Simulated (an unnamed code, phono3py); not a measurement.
**TePb (Fm-3m): lattice thermal conductivity**

Wanted: κ(T), lifetimes and mean free paths for TePb.

What experiment has found for this phase:
- thermal conductivity 2.4 W/m/K near room temperature (given in “Ultralow thermal conductivity from transverse acoustic phonon suppression in distorted crystalline \alpha-MgAgSb”, 2020, arxiv:2001.07070)
- thermal conductivity 2.4 W/m/K near room temperature (given in “Ultralow thermal conductivity from transverse acoustic phonon suppression in distorted crystalline α-MgAgSb”, 2020, pmc:7029039)

Calculated with the unnamed code; DFT LDA, scalar-relativistic, plane waves, PAW.

### 1. The starting structure

It takes space group Fm-3m (No. 225, cubic). Conventional cell: a = 6.462 Å, b = 6.462 Å, c = 6.462 Å, α = 90.00°, β = 90.00°, γ = 90.00°. Te has 6 Pb at 3.23 Å nearest. Pb has 6 Te at 3.23 Å nearest. Farther neighbours and most contacts between anions are not listed.

### 2. Probe on a coarse mesh

A cheap single point shows whether the cell is a metal or an insulator and how far it is from rest; that sets the k-mesh and the occupations of what follows.

Input file input.yaml:

```yaml
crystal:
  lattice:
    - [0.0, 3.231, 3.231]
    - [3.231, 0.0, 3.231]
    - [3.231, 3.231, 0.0]
  atoms:
    - { symbol: Te, position: [0.5, 0.5, 0.5] }
    - { symbol: Pb, position: [0.0, 0.0, 0.0] }
kpoints:
  mp_grid: { grid: [6, 6, 6] }
hamiltonian:
  xc: lda
scf:
  occupations: { method: gaussian, width: 0.1 }
output:
  forces: true
  stress: true
  eigenvalues: true
```

Command:

```bash
dft run input.yaml --threads 16 --pin off --max-ram 30720MiB --backend cpu --events-out ev --progress --plain --runs-dir out
```

Numbers of over 12 decimals in the logs are rounded to 6 here.

The program printed:

```text
Engine: dft, aarch64-unknown-linux-gnu
Pseudopotentials: kind: paw
Pseudopotential: Te, paw, valence charge 16, recommended cutoff 420 eV (normal), Te.paw
Pseudopotential: Pb, paw, valence charge 14, recommended cutoff 420 eV (normal), Pb.paw
Functional definition: SPW92
  exchange = slater_x
  correlation = pw_c
Crystal: 2 atoms, lattice volume = 67.459 Å³
Basis set: ecut = 420 eV, 1363 PW (Γ)
Bands: 19, of which v1, the nominal top of the filled ones, is band 15 counted from 1 (14 counted from 0)
Symmetry: 48 space group operations
Space group: Fm-3m (ITA 225), of the structure as read, at distance tolerance 4.1e-5 Å
k-points: 16 of 216
Non-local potential: Te, projectors of the file, l = 0: 2, l = 1: 2, l = 2: 2, l = 3: 2
Non-local potential: Pb, projectors of the file, l = 0: 2, l = 1: 2, l = 2: 2, l = 3: 2
PAW form: soft (Blöchl's): semilocal exchange-correlation on the pseudo side does not see the compensation charge
PAW frozen core: Te, regenerated for the run's functional, and the local potential with it (the file was generated under x = pbe(κ = 0.804, μ = 0.219515), c = pbe(β = 0.066725))
PAW frozen core: Pb, regenerated for the run's functional, and the local potential with it (the file was generated under x = pbe(κ = 0.804, μ = 0.219515), c = pbe(β = 0.066725))
PAW one-centre angular grid: Te, 590 points (default); XC on 64 Gauss nodes
PAW one-centre angular grid: Pb, 590 points (default); XC on 64 Gauss nodes
Initial density: superposition of atomic densities (neutral atoms: chi_scale 0, normalization atom), corrected by the library's trained network
Initial wavefunctions: pseudopotential atomic-orbital guess
Functional: x = slater, c = lda
SCF iter   1: F=—  HF=-18430.260848 eV  |F-HF|=—  |Δ(HF+E_count)|=         —  Δρ=4.29e-3  dr2=7.12e-3  ethr=1.77e-3  ⟨swp⟩=6.4  Hψ=1555  notcnv=0
preconditioner: auto → none  [insulator: Δε(μ)=0.638 eV  Ē_g=14.622 eV  σ=0.100 eV  W_gap=1.00  n_scr=14 (ndim 8)  ℏωp=20.2 eV  f_vac=0.014  D(μ)=0.00/eV (n_scr^D=0)  ε∞_Penn≈2.9]
SCF iter   2: F=—  HF=-18430.256445 eV  |F-HF|=—  |Δ(HF+E_count)|=   4.40e-3  Δρ=1.80e-3  dr2=1.05e-3  ethr=2.37e-5  ⟨swp⟩=2.4  Hψ=653  notcnv=0
SCF iter   3: F=—  HF=-18430.256298 eV  |F-HF|=—  |Δ(HF+E_count)|=   1.47e-4  Δρ=4.61e-4  dr2=2.89e-4  ethr=3.51e-6  ⟨swp⟩=2.0  Hψ=459  notcnv=0
SCF iter   4: F=—  HF=-18430.256209 eV  |F-HF|=—  |Δ(HF+E_count)|=   8.85e-5  Δρ=1.47e-4  dr2=9.35e-6  ethr=9.63e-7  ⟨swp⟩=2.6  Hψ=438  notcnv=0
SCF iter   5: F=—  HF=-18430.256212 eV  |F-HF|=—  |Δ(HF+E_count)|=   2.61e-6  Δρ=2.70e-5  dr2=5.26e-7  ethr=3.12e-8  ⟨swp⟩=2.2  Hψ=539  notcnv=0
SCF iter   6: F=-18430.256212 eV  HF=-18430.256212 eV  |F-HF|=2.88e-9  |Δ(HF+E_count)|=   2.63e-7  Δρ=5.65e-6  dr2=1.40e-8  ethr=3.33e-10  ⟨swp⟩=6.8  Hψ=1569  notcnv=0
SCF 1 converged in 6 iterations: F = -18430.256212 eV  dr2 = 1.40e-8
  greatest PAW one-centre occupation: 0.999 electrons in one spin orbital (limit 2), on the Te atom at site 0 (counted from 0), in its partial waves of l = 2
SCF converged after 6 iterations
Free energy (F): -18430.256212 eV
Harris-Foulkes:  -18430.256212 eV  (|F-HF|=2.88e-9)
Internal energy: -18430.256212 eV  (E = F + TS)
E sigma→0 (E₀):  -18430.256212 eV
Entropy (-TS):   -0.000000 eV (-0.000 meV/atom)
Fermi energy:    8.665903 eV
--- Per-component energies (eV) ---
  E_band       = -325.089000
  E_kinetic    = 469.893347
  E_local      = -2396.483394  (includes V_loc(G=0)·N_el)
  E_nonlocal   = 49.370918
  E_hartree    = 1253.895267
  E_xc         = -343.347817
  E_vxc        = -238.748462  (∫ρ·V_xc dr)
  E_paw        = -14611.266154  (= ΣΔE_a)
  E_vpaw       = -716.911445  (= ΣTr[D̂ρ^β])
  E_aug_tail   = -0.000162  (compensation charges beyond the density's cutoff)
  E_ewald      = -2852.919164
  E_core_change = 0.600948  (= ΣΔE_core)
  E_smearing   = -0.000000  (= −TS)
  E_closure    = 0.000000  (closes the sum)
  Σ components = -18430.256212   (vs F -18430.256212, Δ=0.00e0)
--- Forces (eV/Å), atoms counted from 1 ---
  atom   1  Te     0.00000000     0.00000000    -0.00000000
  atom   2  Pb    -0.00000000     0.00000000     0.00000000
  max |Σ_I F_I| component: 3.34e-29 eV/Å
--- Stress (GPa, compression-positive) ---
       -1.704086      -0.000000      -0.000000
        0.000000      -1.704086       0.000000
        0.000000      -0.000000      -1.704086
  P = ⅓ Tr σ = -1.7041 GPa (-17.041 kbar)
--- Band table (eV; the first three rows and the last of 16) ---
  k-point 0: bands = [... 11 lower, 2.6170, 7.0241, 7.0241, 7.0241, 12.3500, 12.3500, 12.3500, 14.2035]
  k-point 1: bands = [... 11 lower, 1.9134, 7.0979, 7.0979, 7.3922, 11.1759, 11.4400, 11.4400, 14.0058]
  k-point 2: bands = [... 11 lower, 0.5461, 7.3190, 7.3190, 7.9499, 9.7353, 10.1597, 10.1597, 14.9261]
  k-point 15: bands = [... 11 lower, 0.4422, 4.1931, 5.0167, 7.1012, 11.0900, 12.6732, 14.2728, 14.3140]
```

Wall time 0.4 s (16 threads of Arm Neoverse V2, shared host); peak memory 0.4 GiB.

Numbers from this step:

```yaml
pressure: -1.704 GPa
volume_per_atom: 33.73 Å³/atom
gap_on_the_k_mesh: 0.6505 eV
```

The start is under -1.7 GPa at this level and looks like an insulator or semiconductor on this mesh.

### 3. Finding the static equilibrium

The vibrations must be taken about the equilibrium of this functional, not about the starting cell, so the structure is relaxed.

input.yaml, the sections that differ from step 2:

```yaml
kpoints:
  mp_grid: { grid: [8, 8, 8] }
scf:
  occupations: { method: gaussian, width: 0.02 }
output:
  forces: true
  stress: true
  eigenvalues: true
  write_density: true
  write_potential: true
  elf: true
  volumetric_format: npy
relax:
  adjacent_minimum: "off"
  f_tol: 0.005
  max_steps: 80
  cell: { stress_tol: 0.05 }
# crystal, hamiltonian: as in step 2
```

The program printed:

```text
[...]
Crystal: 2 atoms, lattice volume = 67.459 Å³
Basis set: ecut = 420 eV, 1363 PW (Γ)
Bands: 19, of which v1, the nominal top of the filled ones, is band 15 counted from 1 (14 counted from 0)
Symmetry: 48 space group operations
[...]
k-points: 29 of 512
[...]
SCF iter   1: F=—  HF=-18430.259918 eV  |F-HF|=—  |Δ(HF+E_count)|=         —  Δρ=4.28e-3  dr2=7.18e-3  ethr=1.77e-3  ⟨swp⟩=6.8  Hψ=2900  notcnv=0
[...]
SCF iter   6: F=-18430.255074 eV  HF=-18430.255074 eV  |F-HF|=1.48e-9  |Δ(HF+E_count)|=   4.34e-7  Δρ=5.73e-6  dr2=1.60e-8  ethr=3.33e-10  ⟨swp⟩=11.3  Hψ=4490  notcnv=0
SCF 1 converged in 6 iterations: F = -18430.255074 eV  dr2 = 1.60e-8
  Residual-converged pass: ⟨swp⟩=1.0  Hψ=667  notcnv=0  max |occ|·‖R‖ = 7.1e-9 eV (tolerance 1.0e-8 eV)  dr2=1.60e-8  dr2_onsite=1.28e-9  max |Δocc| = 7.9e-125
[...]
relax step   1: F+E_penalty+E_count = -18430.25507392 eV  Δ(F+E_penalty+E_count) = +0.000e0 eV  max|allowed force component| = 1.887e-29 eV/Å  Δτ_max = 0.0000 Å  P = -1.708 GPa  Ω = 67.459 Å³  (6 SCF iters, dr2 threshold 1.00e-7 eV, accepted)
Crystal: 2 atoms, lattice volume = 64.072 Å³
Basis set: ecut = 420 eV, 1243 PW (Γ)
[...]
iter 1 solved again at ethr=2.36e-6 eV; its pass at ethr=3.10e-3 eV (dr2=7.09e-4 eV) is discarded
[...]
SCF iter   6: F=-18430.267776 eV  HF=-18430.267776 eV  |F-HF|=7.28e-12  |Δ(HF+E_count)|=  6.18e-10  Δρ=1.89e-7  dr2=1.66e-11  ethr=7.41e-12  ⟨swp⟩=5.9  Hψ=3162  notcnv=0
SCF 2 converged in 6 iterations: F = -18430.267776 eV  dr2 = 1.66e-11
relax step   2: F+E_penalty+E_count = -18430.26777614 eV  Δ(F+E_penalty+E_count) = -1.270e-2 eV  max|allowed force component| = 1.203e-29 eV/Å  Δτ_max = 0.0000 Å  P = +0.677 GPa  Ω = 64.072 Å³  energy of the carried Pulay correction = +5.766e-4 eV  (6 SCF iters, dr2 threshold 2.00e-7 eV, accepted)
Crystal: 2 atoms, lattice volume = 64.998 Å³
[...]
SCF iter   3: F=-18430.269409 eV  HF=-18430.269409 eV  |F-HF|=2.30e-8  |Δ(HF+E_count)|=   9.21e-7  Δρ=1.46e-5  dr2=7.80e-8  ethr=6.67e-10  ⟨swp⟩=9.1  Hψ=4243  notcnv=0
SCF 3 converged in 3 iterations: F = -18430.269409 eV  dr2 = 7.80e-8
relax step   3: F+E_penalty+E_count = -18430.26940921 eV  Δ(F+E_penalty+E_count) = -1.633e-3 eV  max|allowed force component| = 7.165e-30 eV/Å  Δτ_max = 0.0000 Å  P = -0.045 GPa  Ω = 64.998 Å³  energy of the carried Pulay correction = +4.140e-4 eV  (3 SCF iters, dr2 threshold 2.00e-7 eV, accepted)
[...]
SCF iter   6: F=-18430.269012 eV  HF=-18430.269012 eV  |F-HF|=0.00e0  |Δ(HF+E_count)|=    0.00e0  Δρ=9.19e-9  dr2=2.58e-14  ethr=1.00e-12  ⟨swp⟩=5.1  Hψ=2479  notcnv=0
SCF 4 converged in 6 iterations: F = -18430.269012 eV  dr2 = 2.58e-14
relax step   4: F+E_penalty+E_count = -18430.26901199 eV  Δ(F+E_penalty+E_count) = +3.972e-4 eV  max|allowed force component| = 1.203e-29 eV/Å  Δτ_max = 0.0000 Å  P = -0.048 GPa  Ω = 64.998 Å³  stress off target by 4.83e-2 GPa  SCF on the basis re-selected at this cell (its energy is not comparable with the rows above)  (6 SCF iters)
basis re-selected at this cell: Δ(F+E_penalty+E_count) = +3.972e-4 eV, ΔP = -0.003 GPa vs the last step (what re-selecting the basis moved, of the pressure what is left beyond the Pulay correction that the steps carried, after the strain that the cell walked since its last selection, with what the two solves' SCF thresholds leave and, on support functions, any second-order correction that the steps lacked; it is no m [...]
SCF converged after 6 iterations
Free energy (F): -18430.269012 eV
[...]
Internal energy: -18430.269012 eV  (E = F + TS)
E sigma→0 (E₀):  -18430.269012 eV
Fermi energy:    9.240290 eV
[...]
--- Stress (GPa, compression-positive) ---
       -0.048272      -0.000000      -0.000000
       -0.000000      -0.048272       0.000000
       -0.000000      -0.000000      -0.048272
  P = ⅓ Tr σ = -0.0483 GPa (-0.483 kbar)
--- Band table (eV; the first three rows and the last of 29) ---
  k-point 0: bands = [... 11 lower, 3.3158, 7.4838, 7.4838, 7.4838, 12.9954, 12.9954, 12.9954, 14.7262]
  k-point 1: bands = [... 11 lower, 2.8382, 7.5269, 7.5269, 7.7565, 12.1946, 12.3838, 12.3838, 14.5104]
  k-point 2: bands = [... 11 lower, 1.7848, 7.6612, 7.6612, 8.2417, 10.9841, 11.3225, 11.3225, 14.8211]
  k-point 28: bands = [... 11 lower, 0.7504, 4.9109, 4.9109, 8.5622, 10.5154, 14.1512, 14.1512, 15.8469]
--- Relaxed structure (3 steps of the walk, 3 accepted, 1 SCFs on fresh bases) ---
  F+E_penalty+E_count = -18430.26901199 eV   max|allowed force component| = 1.203e-29 eV/Å   (the final SCF, on the basis selected at the relaxed cell)
  cell:  # Å, volume = 64.9980 Å³
    - [0, 3.191220, 3.191220]
    - [3.191220, 0, 3.191220]
    - [3.191220, 3.191220, 0]
  atoms:
    - { symbol: Te, position: [0.5, 0.5, 0.5] }
    - { symbol: Pb, position: [0, 0, 0] }
```

Elapsed: 1.6 s, on 16 threads; peak memory 0.49 GiB.

The steps of the relaxation:

| step | energy less that of the first step (eV) | largest force component (eV/Å) | pressure (GPa) | volume (Å³) |
| --- | --- | --- | --- | --- |
| 1 | 0.0000 | 0.0000 | -1.71 | 67.46 |
| 2 | -0.0127 | 0.0000 | 0.68 | 64.07 |
| 3 | -0.0143 | 0.0000 | -0.05 | 65.00 |
| 4* | -0.0139 | 0.0000 | -0.05 | 65.00 |

Relaxation steps marked * repeat the geometry before them on a plane-wave basis chosen anew for their cell, so energy and pressure can jump there.

Forces are held to the 48 operations that the run works with; a distortion that breaks them can't arise in this run.

| conventional cell, symmetrised | before | after | change |
| --- | --- | --- | --- |
| a (Å) | 6.462 | 6.382 | -1.2 % |
| b (Å) | 6.462 | 6.382 | -1.2 % |
| c (Å) | 6.462 | 6.382 | -1.2 % |
| volume (Å³/atom) | 33.73 | 32.50 | -3.6 % |

Final coordinates:

```xyz
2
Lattice="0.0000 3.1912 3.1912 3.1912 0.0000 3.1912 3.1912 3.1912 0.0000" Properties=species:S:1:pos:R:3 pbc="T T T"
Te    3.1912    3.1912    3.1912
Pb    0.0000    0.0000    0.0000
```

Numbers from this step:

```
pressure          : -0.04827 GPa
gap on the k-mesh : 0.5721 eV
volume per atom   : 32.50 Å³/atom
```

Electrostatic potential energy in the ac plane of the conventional cell at fractional y = 0.000, with atoms of Te and Pb within 0.2 Å of it. With pseudopotentials it is smooth inside the atoms' cores, unlike the true potential.

Ten even steps from '_' (-32 eV) to '@' (34 eV), each cell a mean:
```
..__..++**++==++@@@@##--++**++--__..
____--++****++--++**====++****==..__
::==++********++==--==++********==--
++**************++++**************++
************************************
++++**********++++==++**********++++
----==******++--..__::==******++==--
%%++--++****==________::++****====##
@@%%--++**++::__..::____==**++--**@@
@@##--++**++--__....__..++**++==++@@
**====++****==..______--++****++--++
--==++********==--::==++********++==
++**************++++**************++
************************************
==++**********++++++++**********++++
__::==******++==------==******++--..
____::++****====##%%++--++****==____
::____==**++--**@@@@%%--++**++::__..
```
Columns run along a (6.4 Å; values clipped at the 3rd and 97th percentile), rows up along c (6.4 Å), edges of the conventional cell, whose origin can differ from the input's. Atoms in or near the plane, at fractional coordinates: Te at (0.50, 0.00), Te at (0.00, 0.50), Pb at (0.00, 0.00), Pb at (0.50, 0.50).

Valence density in the ac plane of the conventional cell at fractional y = 0.000, with atoms of Te and Pb within 0.2 Å of it. It is the smooth field of the valence electrons, not physical close to the nuclei.

Ten steps, logarithmic in the rise over the least value, from '_' (0 e/Å³) to '@' (15 e/Å³), each cell a mean:
```
%%##==::....--**@@@@##==::....--**%%
**++--......::==****++--......::==**
----..______..::------::..____..::--
....__________....::....________....
....__________........__________....
::::..________..::::::..______....::
++--::..____..--==++==::..__..::--==
%%**--::....--++####**==::....--++##
@@%%++::....--**%%%%##++::..::--**@@
@@##==::....--**%%%%##==::....--**@@
**++--......::==****++--......::==**
----::..____..::------..______..::--
::....________........__________....
....__________........__________....
::::..______....::::::..________..::
++==::..__..::--==++--::..____..--==
##**==::....--++##%%**--::....--++##
%%##++::..::--**@@@@%%++::....--**%%
```
Columns run along a (6.4 Å), rows up along c (6.4 Å), edges of the conventional cell, whose origin can differ from the input's. Atoms in or near the plane, at fractional coordinates: Te at (0.50, 0.00), Te at (0.00, 0.50), Pb at (0.00, 0.00), Pb at (0.50, 0.50).

ELF in the ac plane of the conventional cell at fractional y = 0.000, with atoms of Te and Pb within 0.2 Å of it. It is the smooth field of the valence electrons, not physical close to the nuclei.

Ten even steps from '0' (0.01) to '9' (0.62), each cell a mean:
```
026559851027974641
456448975468963564
654326998899842456
443113689987411234
765211245543211467
999621345543224899
789953466665337987
248964552146448962
027974640016559840
027974641026559851
468963564456448975
899842456654326998
987411234443113689
543211467765211245
543224899999621345
665337987789953466
146448962248964552
016559840027974640
```
Columns run along a (6.4 Å), rows up along c (6.4 Å), edges of the conventional cell, whose origin can differ from the input's. Atoms in or near the plane, at fractional coordinates: Te at (0.50, 0.00), Te at (0.00, 0.50), Pb at (0.00, 0.00), Pb at (0.50, 0.50).

The relaxation ends with a pressure of -0.05 GPa.

### 4. A second relaxation

The relaxation is run once more from where the first one ended, as the script does after a large change of volume or of the gap, with mesh and occupations reviewed.

input.yaml, the sections that differ from step 3:

```yaml
crystal:
  lattice:
    - [0.0, 3.1912201638, 3.1912201638]
    - [3.1912201638, 0.0, 3.1912201638]
    - [3.1912201638, 3.1912201638, 0.0]
  atoms:
    - { symbol: Te, position: [0.5, 0.5, 0.5] }
    - { symbol: Pb, position: [0.0, 0.0, 0.0] }
kpoints:
  mp_grid: { grid: [10, 10, 10] }
output:
  forces: true
  stress: true
  eigenvalues: true
# hamiltonian, scf, relax: as in step 3
```

The program printed:

```text
[...]
Crystal: 2 atoms, lattice volume = 64.998 Å³
Basis set: ecut = 420 eV, 1243 PW (Γ)
Bands: 19, of which v1, the nominal top of the filled ones, is band 15 counted from 1 (14 counted from 0)
Symmetry: 48 space group operations
[...]
k-points: 47 of 1000
[...]
k-point 46: bands = [... 11 lower, 0.8385, 4.6749, 5.2043, 8.1324, 11.0814, 13.5924, 14.7176, 15.3545]
--- Relaxed structure (2 steps of the walk, 2 accepted, 1 SCFs on fresh bases) ---
[...]
cell:  # Å, volume = 64.8846 Å³
    - [0, 3.189363, 3.189363]
    - [3.189363, 0, 3.189363]
    - [3.189363, 3.189363, 0]
  atoms:
    - { symbol: Te, position: [0.5, 0.5, 0.5] }
    - { symbol: Pb, position: [0, 0, 0] }
[key lines of the parts left out:]
SCF converged after 8 iterations
Free energy (F): -18430.269311 eV
Fermi energy:    9.267858 eV
P = ⅓ Tr σ = 0.0259 GPa (0.259 kbar)
```

Wall time 1.5 s (16 threads); peak memory 0.5 GiB.

Little changed from the start: no atom moved by 0.005 Å and no cell edge by 0.1 %.

This step gave:

```
pressure          : 0.02585 GPa
gap on the k-mesh : 0.5684 eV
volume per atom   : 32.44 Å³/atom
```

### 5. Tight relaxation

The thresholds are tightened for a last relaxation ahead of the phonons, and where mesh or smearing change with them the cell follows.

Input file input.yaml:

```yaml
crystal:
  lattice:
    - [0.0, 3.189363265, 3.189363265]
    - [3.189363265, 0.0, 3.189363265]
    - [3.189363265, 3.189363265, 0.0]
  atoms:
    - { symbol: Te, position: [0.5, 0.5, 0.5] }
    - { symbol: Pb, position: [0.0, 0.0, 0.0] }
kpoints:
  mp_grid: { grid: [12, 12, 12] }
hamiltonian:
  xc: lda
scf:
  occupations: { method: fixed }
output:
  forces: true
  stress: true
  eigenvalues: true
relax:
  adjacent_minimum: "off"
  f_tol: 0.001
  max_steps: 60
  cell: { stress_tol: 0.01 }
```

The program printed:

```text
[...]
Crystal: 2 atoms, lattice volume = 64.885 Å³
Basis set: ecut = 420 eV, 1243 PW (Γ)
Bands: 19, of which v1, the nominal top of the filled ones, is band 15 counted from 1 (14 counted from 0)
Symmetry: 48 space group operations
[...]
k-points: 72 of 1728
[...]
k-point 71: bands = [... 11 lower, 0.7669, 4.9224, 4.9224, 8.5807, 10.5352, 14.1715, 14.1715, 15.8714]
--- Relaxed structure (3 steps of the walk, 3 accepted, 1 SCFs on fresh bases) ---
[...]
cell:  # Å, volume = 64.9170 Å³
    - [0, 3.189893, 3.189893]
    - [3.189893, 0, 3.189893]
    - [3.189893, 3.189893, 0]
  atoms:
    - { symbol: Te, position: [0.500000, 0.500000, 0.500000] }
    - { symbol: Pb, position: [0, 0, 0] }
[key lines of the parts left out:]
SCF converged after 5 iterations
Free energy (F): -18430.269304 eV
Fermi energy:    8.975291 eV
P = ⅓ Tr σ = 0.0000 GPa (0.000 kbar)
```

Elapsed: 2.1 s, on 16 threads; peak memory 0.55 GiB; 22 s of CPU time.

Little changed from the start: no atom moved by 0.005 Å and no cell edge by 0.1 %.

This step gave:

| Item | Value |
| --- | --- |
| pressure | 4.34e-5 GPa |
| gap on the k-mesh | 0.5695 eV |
| volume per atom | 32.46 Å³/atom |

The residual pressure is 4.3e-5 GPa, small enough for phonons.

(Part 1 of 3 ends here.)

[Logs are printed without paths, hosts, clocks, repeated set-up lines and the standing remarks that a program may print on its own settings, such as how far it seeks lower states.]

[Hosts, paths, dates, database ids (printed as entryN), source tags and the programs' standing remarks are cut or masked in the printed files.]

[A step with changed settings may run another functional than the one named; its input shows which.]
